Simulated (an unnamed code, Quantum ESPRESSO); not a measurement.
**RbH (Fm-3m): Raman and infrared activity**

Aim: Raman and infrared lines of RbH (Fm-3m).

Calculated with Quantum ESPRESSO 8.0 development, patched; DFT LDA, scalar-relativistic, plane waves, PseudoDojo norm-conserving pseudopotentials.

Most raw output is cut from this account.

The database entry behind the starting cell differs from later determinations by our own check (0.1 to 0.3 % short, probably kX units), so it need not match the best structure at ambient conditions.

## 1. Set-up

The structure is cubic, space group Fm-3m (No. 225). The conventional cell has a = 6.037 Å, b = 6.037 Å, c = 6.037 Å, α = 90.00°, β = 90.00°, γ = 90.00°. Nearest to Rb lie 6 H at 3.02 Å. Nearest to H lie 6 Rb at 3.02 Å. Farther neighbours are not listed.

As a file:

```cif
data_structure
_symmetry_space_group_name_H-M 'Fm-3m'
_symmetry_Int_Tables_number 225
_cell_length_a 6.0370
_cell_length_b 6.0370
_cell_length_c 6.0370
_cell_angle_alpha 90.000
_cell_angle_beta 90.000
_cell_angle_gamma 90.000
_cell_volume 220.02
loop_
_atom_site_label
_atom_site_type_symbol
_atom_site_symmetry_multiplicity
_atom_site_Wyckoff_symbol
_atom_site_fract_x
_atom_site_fract_y
_atom_site_fract_z
_atom_site_occupancy
Rb1 Rb 4 a 0.00000 0.00000 0.00000 1
H1 H 4 b 0.00000 0.50000 0.00000 1
```

## 2. A first look

Before anything dear is run, a loose run with smearing shows whether this is a metal and how far the cell is from rest.

probe.in

```
&CONTROL
  calculation = 'scf'
  prefix      = 'x'
  outdir      = './tmp'
  pseudo_dir  = './pseudo'
  tprnfor     = .true.
  tstress     = .true.
  verbosity   = 'high'
/
&SYSTEM
  ibrav       = 0
  nat         = 2
  ntyp        = 2
  ecutwfc     = 74.0
  occupations = 'smearing'
  smearing    = 'gaussian'
  degauss     = 0.01
/
&ELECTRONS
  conv_thr         = 1.0d-07
  mixing_beta      = 0.7
  electron_maxstep = 100
/
ATOMIC_SPECIES
 Rb     85.4678  Rb.upf
 H       1.0080  H.upf
CELL_PARAMETERS angstrom
    -3.018500000    0.000000000    3.018500000
     0.000000000    3.018500000    3.018500000
    -3.018500000    3.018500000    0.000000000
ATOMIC_POSITIONS crystal
 Rb     0.000000000   0.000000000   0.000000000
 H      0.500000000   0.500000000   0.500000000
K_POINTS automatic
 6 6 6 0 0 0
```

The run is started by

```bash
$ OMP_NUM_THREADS=1 mpirun -n 2 pw.x -nk 2 -in probe.in > probe.out
```

On 2 MPI ranks of Intel Xeon Platinum 8488C (Sapphire Rapids), shared host.

Read from the output:

- volume per atom: 27.50 Å³
- pressure: -1.478 GPa
- gap on the k-mesh: 2.535 eV

A gap of 2.5 eV opens on this mesh, so the crystal is taken as an insulator; the start stands at -1.5 GPa.

## 3. Relaxing the cell and atoms

The relaxation runs at a cutoff a fifth above that of the response, since stress converges more slowly with the basis than frequencies do. Forces and stress are brought to rest with tight thresholds.

relax.in

```
&CONTROL
  calculation   = 'vc-relax'
  prefix        = 'x'
  outdir        = './tmp'
  pseudo_dir    = './pseudo'
  tprnfor       = .true.
  tstress       = .true.
  forc_conv_thr = 2.0d-05
  etot_conv_thr = 1.0d-07
  nstep         = 40
/
&SYSTEM
  ibrav       = 0
  nat         = 2
  ntyp        = 2
  ecutwfc     = 89
  occupations = 'fixed'
  nbnd        = 7
/
&ELECTRONS
  conv_thr         = 1.0d-11
  mixing_beta      = 0.7
  electron_maxstep = 100
/
&IONS
/
&CELL
  press_conv_thr = 0.2
/
ATOMIC_SPECIES
 Rb     85.4678  Rb.upf
 H       1.0080  H.upf
CELL_PARAMETERS angstrom
    -3.018500000    0.000000000    3.018500000
     0.000000000    3.018500000    3.018500000
    -3.018500000    3.018500000    0.000000000
ATOMIC_POSITIONS crystal
 Rb     0.000000000   0.000000000   0.000000000
 H      0.500000000   0.500000000   0.500000000
K_POINTS automatic
 6 6 6 0 0 0
```

The run is started by

```bash
$ OMP_NUM_THREADS=1 mpirun -n 2 pw.x -nk 2 -in relax.in > relax.out
```

Hardware: 2 MPI ranks.

Step by step:

| step | energy less that of the first step (eV) | largest force (eV/Å) | pressure (GPa) | volume (Å³) |
| --- | --- | --- | --- | --- |
| 1 | 0.0000 | 0.0000 | -1.47 | 55.01 |
| 2 | -0.0037 | 0.0000 | -1.40 | 54.59 |
| 3 | -0.0089 | 0.0000 | -1.30 | 53.98 |
| 4 | -0.0158 | 0.0000 | -1.13 | 53.07 |
| 5 | -0.0242 | 0.0000 | -0.85 | 51.72 |
| 6 | -0.0318 | 0.0000 | -0.37 | 49.74 |
| 7 | -0.0334 | 0.0000 | 0.04 | 48.31 |
| 8 | -0.0334 | 0.0000 | 0.00 | 48.44 |
| 9 | -0.0334 | 0.0000 | 0.00 | 48.44 |
| 10 | -0.0333 | 0.0000 | 0.00 | 48.44 |

| conventional cell, symmetrised | before | after | change |
| --- | --- | --- | --- |
| a (Å) | 6.037 | 5.787 | -4.1 % |
| b (Å) | 6.037 | 5.787 | -4.1 % |
| c (Å) | 6.037 | 5.787 | -4.1 % |
| volume (Å³/atom) | 27.50 | 24.22 | -11.9 % |

The relaxed structure:

```
Rb H
1.0
    -2.89325    0.00000    2.89325
     0.00000    2.89325    2.89325
    -2.89325    2.89325    0.00000
Rb H
1 1
Direct
  0.00000 0.00000 0.00000
  0.50000 0.50000 0.50000
```

The last row of the table of steps is pw.x's closing run on a basis chosen anew for the final cell, so its energy can jump.

Read from the output:

```
volume per atom   : 24.22 Å³
pressure          : -0.001 GPa
gap on the k-mesh : 2.426 eV
```

The volume changes by -11.9 % from the cell with which this run began.

## 4. Self-consistent run for the response

Perturbation theory inherits every error of the wavefunctions, so the threshold is set near the limit of the arithmetic. With a gap, occupations are fixed, which also allows the response to an electric field.

scf.in

```
&CONTROL
  calculation = 'scf'
  prefix      = 'x'
  outdir      = './tmp'
  pseudo_dir  = './pseudo'
  tprnfor     = .true.
  tstress     = .true.
/
&SYSTEM
  ibrav       = 0
  nat         = 2
  ntyp        = 2
  ecutwfc     = 74.0
  occupations = 'fixed'
  nbnd        = 7
/
&ELECTRONS
  conv_thr         = 1.0d-12
  mixing_beta      = 0.7
  electron_maxstep = 100
/
ATOMIC_SPECIES
 Rb     85.4678  Rb.upf
 H       1.0080  H.upf
CELL_PARAMETERS angstrom
    -2.893252130    0.000000000    2.893252130
     0.000000000    2.893252130    2.893252130
    -2.893252130    2.893252130    0.000000000
ATOMIC_POSITIONS crystal
 Rb     0.000000000   0.000000000   0.000000000
 H      0.500000000   0.500000000   0.500000000
K_POINTS automatic
 8 8 8 0 0 0
```

The run is started by

```bash
$ OMP_NUM_THREADS=1 mpirun -n 2 pw.x -nk 2 -in scf.in > scf.out
```

This step gave:

- pressure: -0.008 GPa

The cell stands at -0.008 GPa, close enough for phonons.

## 5. Zone-centre response

At q = 0 one unit cell holds all displacements; symmetry groups them into irreducible representations that are solved one by one. The response to a field gives ε∞ and the Born charges, which polar modes need. Third-order response adds the Raman tensors.

ph.in

```
phonons
&INPUTPH
  prefix = 'x'
  outdir = './tmp'
  fildyn = 'g.dyn'
  tr2_ph = 1.0d-18
  epsil  = .true.
  lraman = .true.
  elop   = .true.
/
0.000000000000 0.000000000000 0.000000000000
```

The run is started by

```bash
$ OMP_NUM_THREADS=1 mpirun -n 2 ph.x -nk 2 -in ph.in > ph.out
```

Hardware: 2 MPI ranks.

Numbers from this step:

| Item | Value |
| --- | --- |
| miss of the charge sum rule | 9.00e-5 e |
| largest acoustic frequency at the zone centre before the sum rule | -0.43 cm⁻¹ |
| highest optical zone-centre mode (no LO-TO term) | 482.3 cm⁻¹ |
| lowest optical zone-centre mode | 482.3 cm⁻¹ |
| mean high-frequency dielectric constant | 3.140 |
| largest Born charge in size (third of the trace) | 1.032 e |

Born charge (rows field, columns displacement), before the sum rule (e), principal values of the symmetric part by kind of site:

| atom | atoms with these values | low | middle | high | mean |
| --- | --- | --- | --- | --- | --- |
| Rb1 | 1 | 1.03 | 1.03 | 1.03 | 1.03 |
| H2 | 1 | -1.03 | -1.03 | -1.03 | -1.03 |

In full for Rb1:

```
1.03 0.00 0.00
0.00 1.03 0.00
0.00 0.00 1.03
```

High-frequency dielectric tensor:

```
3.14 0.00 0.00
0.00 3.14 0.00
0.00 0.00 3.14
```

The acoustic modes at Γ come out as far as 0.4 cm⁻¹ from zero, where they should vanish, a small numerical error; the Born charges miss their sum rule by 9.0e-5 e, which is good.

## 6. Modes with the sum rule

A rigid shift of the crystal must cost nothing, but grids and finite bases break this; the acoustic sum rule is imposed before the matrix is diagonalised again. With Born charges the intensities follow, and the static dielectric tensor.

dynmat.in

```
&INPUT
  fildyn = 'g.dyn'
  asr    = 'simple'
  fileig = 'dynmat.eig'
  lperm  = .true.
/
```

The run is started by

```bash
$ dynmat.x -in dynmat.in > dynmat.out
```

This step gave:

| Item | Value |
| --- | --- |
| highest optical zone-centre mode (no LO-TO term) | 482.4 cm⁻¹ |
| lowest optical zone-centre mode | 482.4 cm⁻¹ |
| mean static dielectric constant | 7.802 |

Unit eigenvectors of the mass-weighted matrix after the sum rule; no LO-TO term. The modes at Γ (shares of kinetic energy by element, %):

| mode | frequency (cm⁻¹) | symmetry | Rb % | H % |
| --- | --- | --- | --- | --- |
| 1 | 0.0 | acoustic | 99 | 1 |
| 2 | 0.0 | acoustic | 99 | 1 |
| 3 | 0.0 | acoustic | 99 | 1 |
| 4 | 482.4 | T1u | 1 | 99 |
| 5 | 482.4 | T1u | 1 | 99 |
| 6 | 482.4 | T1u | 1 | 99 |

Displacements in mode 4 (482.4 cm⁻¹), the largest set to 1:
```
Rb1  0.00  0.00 -0.01
H2   0.00  0.00  1.00
```

Degenerate modes summed, no LO-TO term. Lines of the infrared spectrum (strongest = 100):

| position (cm⁻¹) | lines merged | label | IR intensity, relative |
| --- | --- | --- | --- |
| 482 | 3 | T1u | 100 |

Static dielectric tensor (ions relaxed, fixed cell):

```
7.80 0.00 0.00
0.00 7.80 0.00
0.00 0.00 7.80
```

The rule moves no optical mode by more than 0.1 cm⁻¹.

## 7. Sum rules set otherwise (asr no)

Without the rule the raw error of the acoustic modes shows.

dynmat.in

```
&INPUT
  fildyn = 'g.dyn'
  asr    = 'no'
  fileig = 'dynmat.eig'
  lperm  = .true.
/
```

The run is started by

```bash
$ dynmat.x -in dynmat.in > dynmat.out
```

This step gave:

* highest optical zone-centre mode (no LO-TO term): 482.3 cm⁻¹
* lowest optical zone-centre mode: 482.3 cm⁻¹
* mean static dielectric constant: 7.803

Zone-centre frequencies as printed; negative means imaginary. Modes:

| mode | frequency (cm⁻¹) |
| --- | --- |
| 1 | -0.43 |
| 2 | -0.43 |
| 3 | -0.43 |
| 4 | 482.3 |
| 5 | 482.3 |
| 6 | 482.3 |

Against the first rule no mode moves by more than 0.5 cm⁻¹.

## 8. Sum rules set otherwise: a sum rule for molecules or wires on a crystal

This rule also removes rotations, which suits wires and not a crystal; it is tried to see the harm.

dynmat.in

```
&INPUT
  fildyn = 'g.dyn'
  asr    = 'one-dim'
  fileig = 'dynmat.eig'
  lperm  = .true.
/
```

The run is started by

```bash
$ dynmat.x -in dynmat.in > dynmat.out
```

The run ended normally, but on settings that are not sound.

The fault: a sum rule for molecules or wires on a crystal; 1 optical mode is projected out to zero frequency, as if it were a rotation, and the static dielectric tensor is spoilt.

For a crystal the rule has to be 'simple' or 'crystal'.

Zone-centre frequencies as printed; negative means imaginary. Modes:

| mode | frequency (cm⁻¹) |
| --- | --- |
| 1 | 0 |
| 2 | 0 |
| 3 | 0 |
| 4 | 0 |
| 5 | 482.4 |
| 6 | 482.4 |

## 9. Modes along a direction of q (1 0 0)

A longitudinal polar mode sets up a macroscopic field that stiffens it; the term hangs on the direction from which q goes to zero.

dynmat.in

```
&INPUT
  fildyn = 'g.dyn'
  asr    = 'simple'
  fileig = 'dynmat.eig'
  q(1)   = 1.0
  q(2)   = 0.0
  q(3)   = 0.0
/
```

The run is started by

```bash
$ dynmat.x -in dynmat.in > dynmat.out
```

Read from the output:

| Quantity | Value |
| --- | --- |
| highest mode moved by the LO-TO term | 760.4 cm⁻¹ |

Zone-centre frequencies as printed; negative means imaginary. Modes:

| mode | frequency (cm⁻¹) |
| --- | --- |
| 1 | 0 |
| 2 | 0 |
| 3 | 0 |
| 4 | 482.4 |
| 5 | 482.4 |
| 6 | 760.4 |

The field moves one mode, from 482 to 760 cm⁻¹; the others stay.

## 10. A second program

A second program on the same cell, potentials, cutoff and meshes tests the implementation of the phonon response, not its convergence. Its field response is summed in its own way. Its k mesh is centred on Γ.

This step: DFT LDA, scalar-relativistic, plane waves, PseudoDojo norm-conserving pseudopotentials (unnamed code).

input.yaml

```yaml
crystal:
  lattice:
    - [-2.89325213, 0.0, 2.89325213]
    - [0.0, 2.89325213, 2.89325213]
    - [-2.89325213, 2.89325213, 0.0]
  atoms:
    - { symbol: Rb, position: [0.0, 0.0, 0.0] }
    - { symbol: H, position: [0.5, 0.5, 0.5] }
kpoints:
  mp_grid: { grid: [8, 8, 8] }
hamiltonian:
  xc: lda
  pseudopotentials: { kind: nc, accuracy: standard }
scf:
  occupations: { method: fixed }
output:
  eigenvalues: true
basis:
  ecutwfc: 1006.821
phonons:
  method: dfpt
  dielectric: true
  rigid_motions: translations
  raman: true
```

The run is started by

```bash
$ dft run input.yaml --threads 2 --pin off --max-ram 4096MiB --backend cpu --events-out ev --progress --plain --runs-dir out
```

Run time: 93 s. Hardware: 2 threads; peak memory 0.81 GiB.

This step gave:

| Quantity | Value |
| --- | --- |
| sum-rule residual before enforcement | 2.91e-5 eV/Å² |
| miss of the charge sum rule | 2.88e-4 e |
| estimated error of the dielectric tensor | 0.006486 |
| estimated error of the Born charges | 0.009534 e |
| highest optical zone-centre mode (no LO-TO term) | 482.4 cm⁻¹ |
| lowest optical zone-centre mode | 482.4 cm⁻¹ |
| mean high-frequency dielectric constant | 3.139 |
| largest Born charge in size (third of the trace) | 1.031 e |
| mean static dielectric constant | 7.801 |

Transverse modes. Lines of the infrared spectrum (strongest = 100):

| position (cm⁻¹) | label | IR intensity ((D/Å)²/amu), degenerate modes summed, relative |
| --- | --- | --- |
| 482 | T1u | 100 |

## 11. Side by side: QE PseudoDojo and the unnamed code, PseudoDojo

Numbers from this step:

```yaml
root_mean_square_difference: 0.01 cm⁻¹
largest_difference: 0.01 cm⁻¹
```

Frequencies side by side, by row:

| q (reciprocal lattice) | mode | QE PseudoDojo (cm⁻¹) | unnamed code, PseudoDojo (cm⁻¹) |
| --- | --- | --- | --- |
| 0 0 0 | 1 | 0 | 0 |
| 0 0 0 | 2 | 0 | 0 |
| 0 0 0 | 3 | 0 | 0 |
| 0 0 0 | 4 | 482.4 | 482.4 |
| 0 0 0 | 5 | 482.4 | 482.4 |
| 0 0 0 | 6 | 482.4 | 482.4 |

The two runs side by side. Further quantities:

| quantity | QE PseudoDojo | unnamed code, PseudoDojo |
| --- | --- | --- |
| mean ε∞ | 3.14 | 3.139 |
| largest Born charge in size (e; the first before, the second after the charge sum rule) | 1.032 | 1.031 |
| summed IR intensity ((D/Å)²/amu) | 73.91 | 73.9 |

At the zone centre the largest difference (acoustic modes at Γ apart) is 0.002 % of the highest mode.

## 12. Outcome

| Item | Value |
| --- | --- |
| space group after relaxation | Fm-3m |
| volume per atom | 24.2 Å³ |
| gap on the k-mesh | 2.43 eV |
| highest optical zone-centre mode (no LO-TO term) | 482.4 cm⁻¹ |
| highest mode moved by the LO-TO term | 760.4 cm⁻¹ |
| mean high-frequency dielectric constant | 3.14 |
| largest Born charge in size (third of the trace) | 1.03 e |
| mean static dielectric constant | 7.80 |
| imaginary optical modes at the zone centre (no q mesh in this session) | none |
| largest difference from the unnamed code, PseudoDojo | 0.01 cm⁻¹ |

What this shows: No mode is Raman active in this structure; the strongest infrared line lies at 482 cm⁻¹. At the LDA level the optical modes of RbH (Fm-3m) at the zone centre (no LO-TO term) lie at 482 cm⁻¹. Along the directions run, the highest mode that the macroscopic field moves lies at 760 cm⁻¹. Lattice motion raises the mean dielectric constant from 3.140 to 7.802. The Lyddane-Sachs-Teller relation holds: (ωLO/ωTO)² is 2.48 and ε₀/ε∞ is 2.48. QE PseudoDojo and the unnamed code, PseudoDojo agree to 0.01 cm⁻¹ (0.002 % of the highest mode compared) on all solved modes but the acoustic ones at Γ, without the LO-TO term. These are harmonic frequencies at zero temperature: anharmonic shifts and linewidths and thermal expansion are left out. The build is a development version in which the Raman tensors of release 7.5 are mended; dynmat.x leaves out the electro-optic term of LO lines.

[Host names and launcher messages were left out of these logs when they were recorded.]

[Logs are printed without paths, hosts, clocks, repeated set-up lines and the standing remarks that a program may print on its own settings, such as how far it seeks lower states.]

[Hosts, paths, dates, database ids (printed as entryN), source tags and the programs' standing remarks are cut or masked in the printed files.]
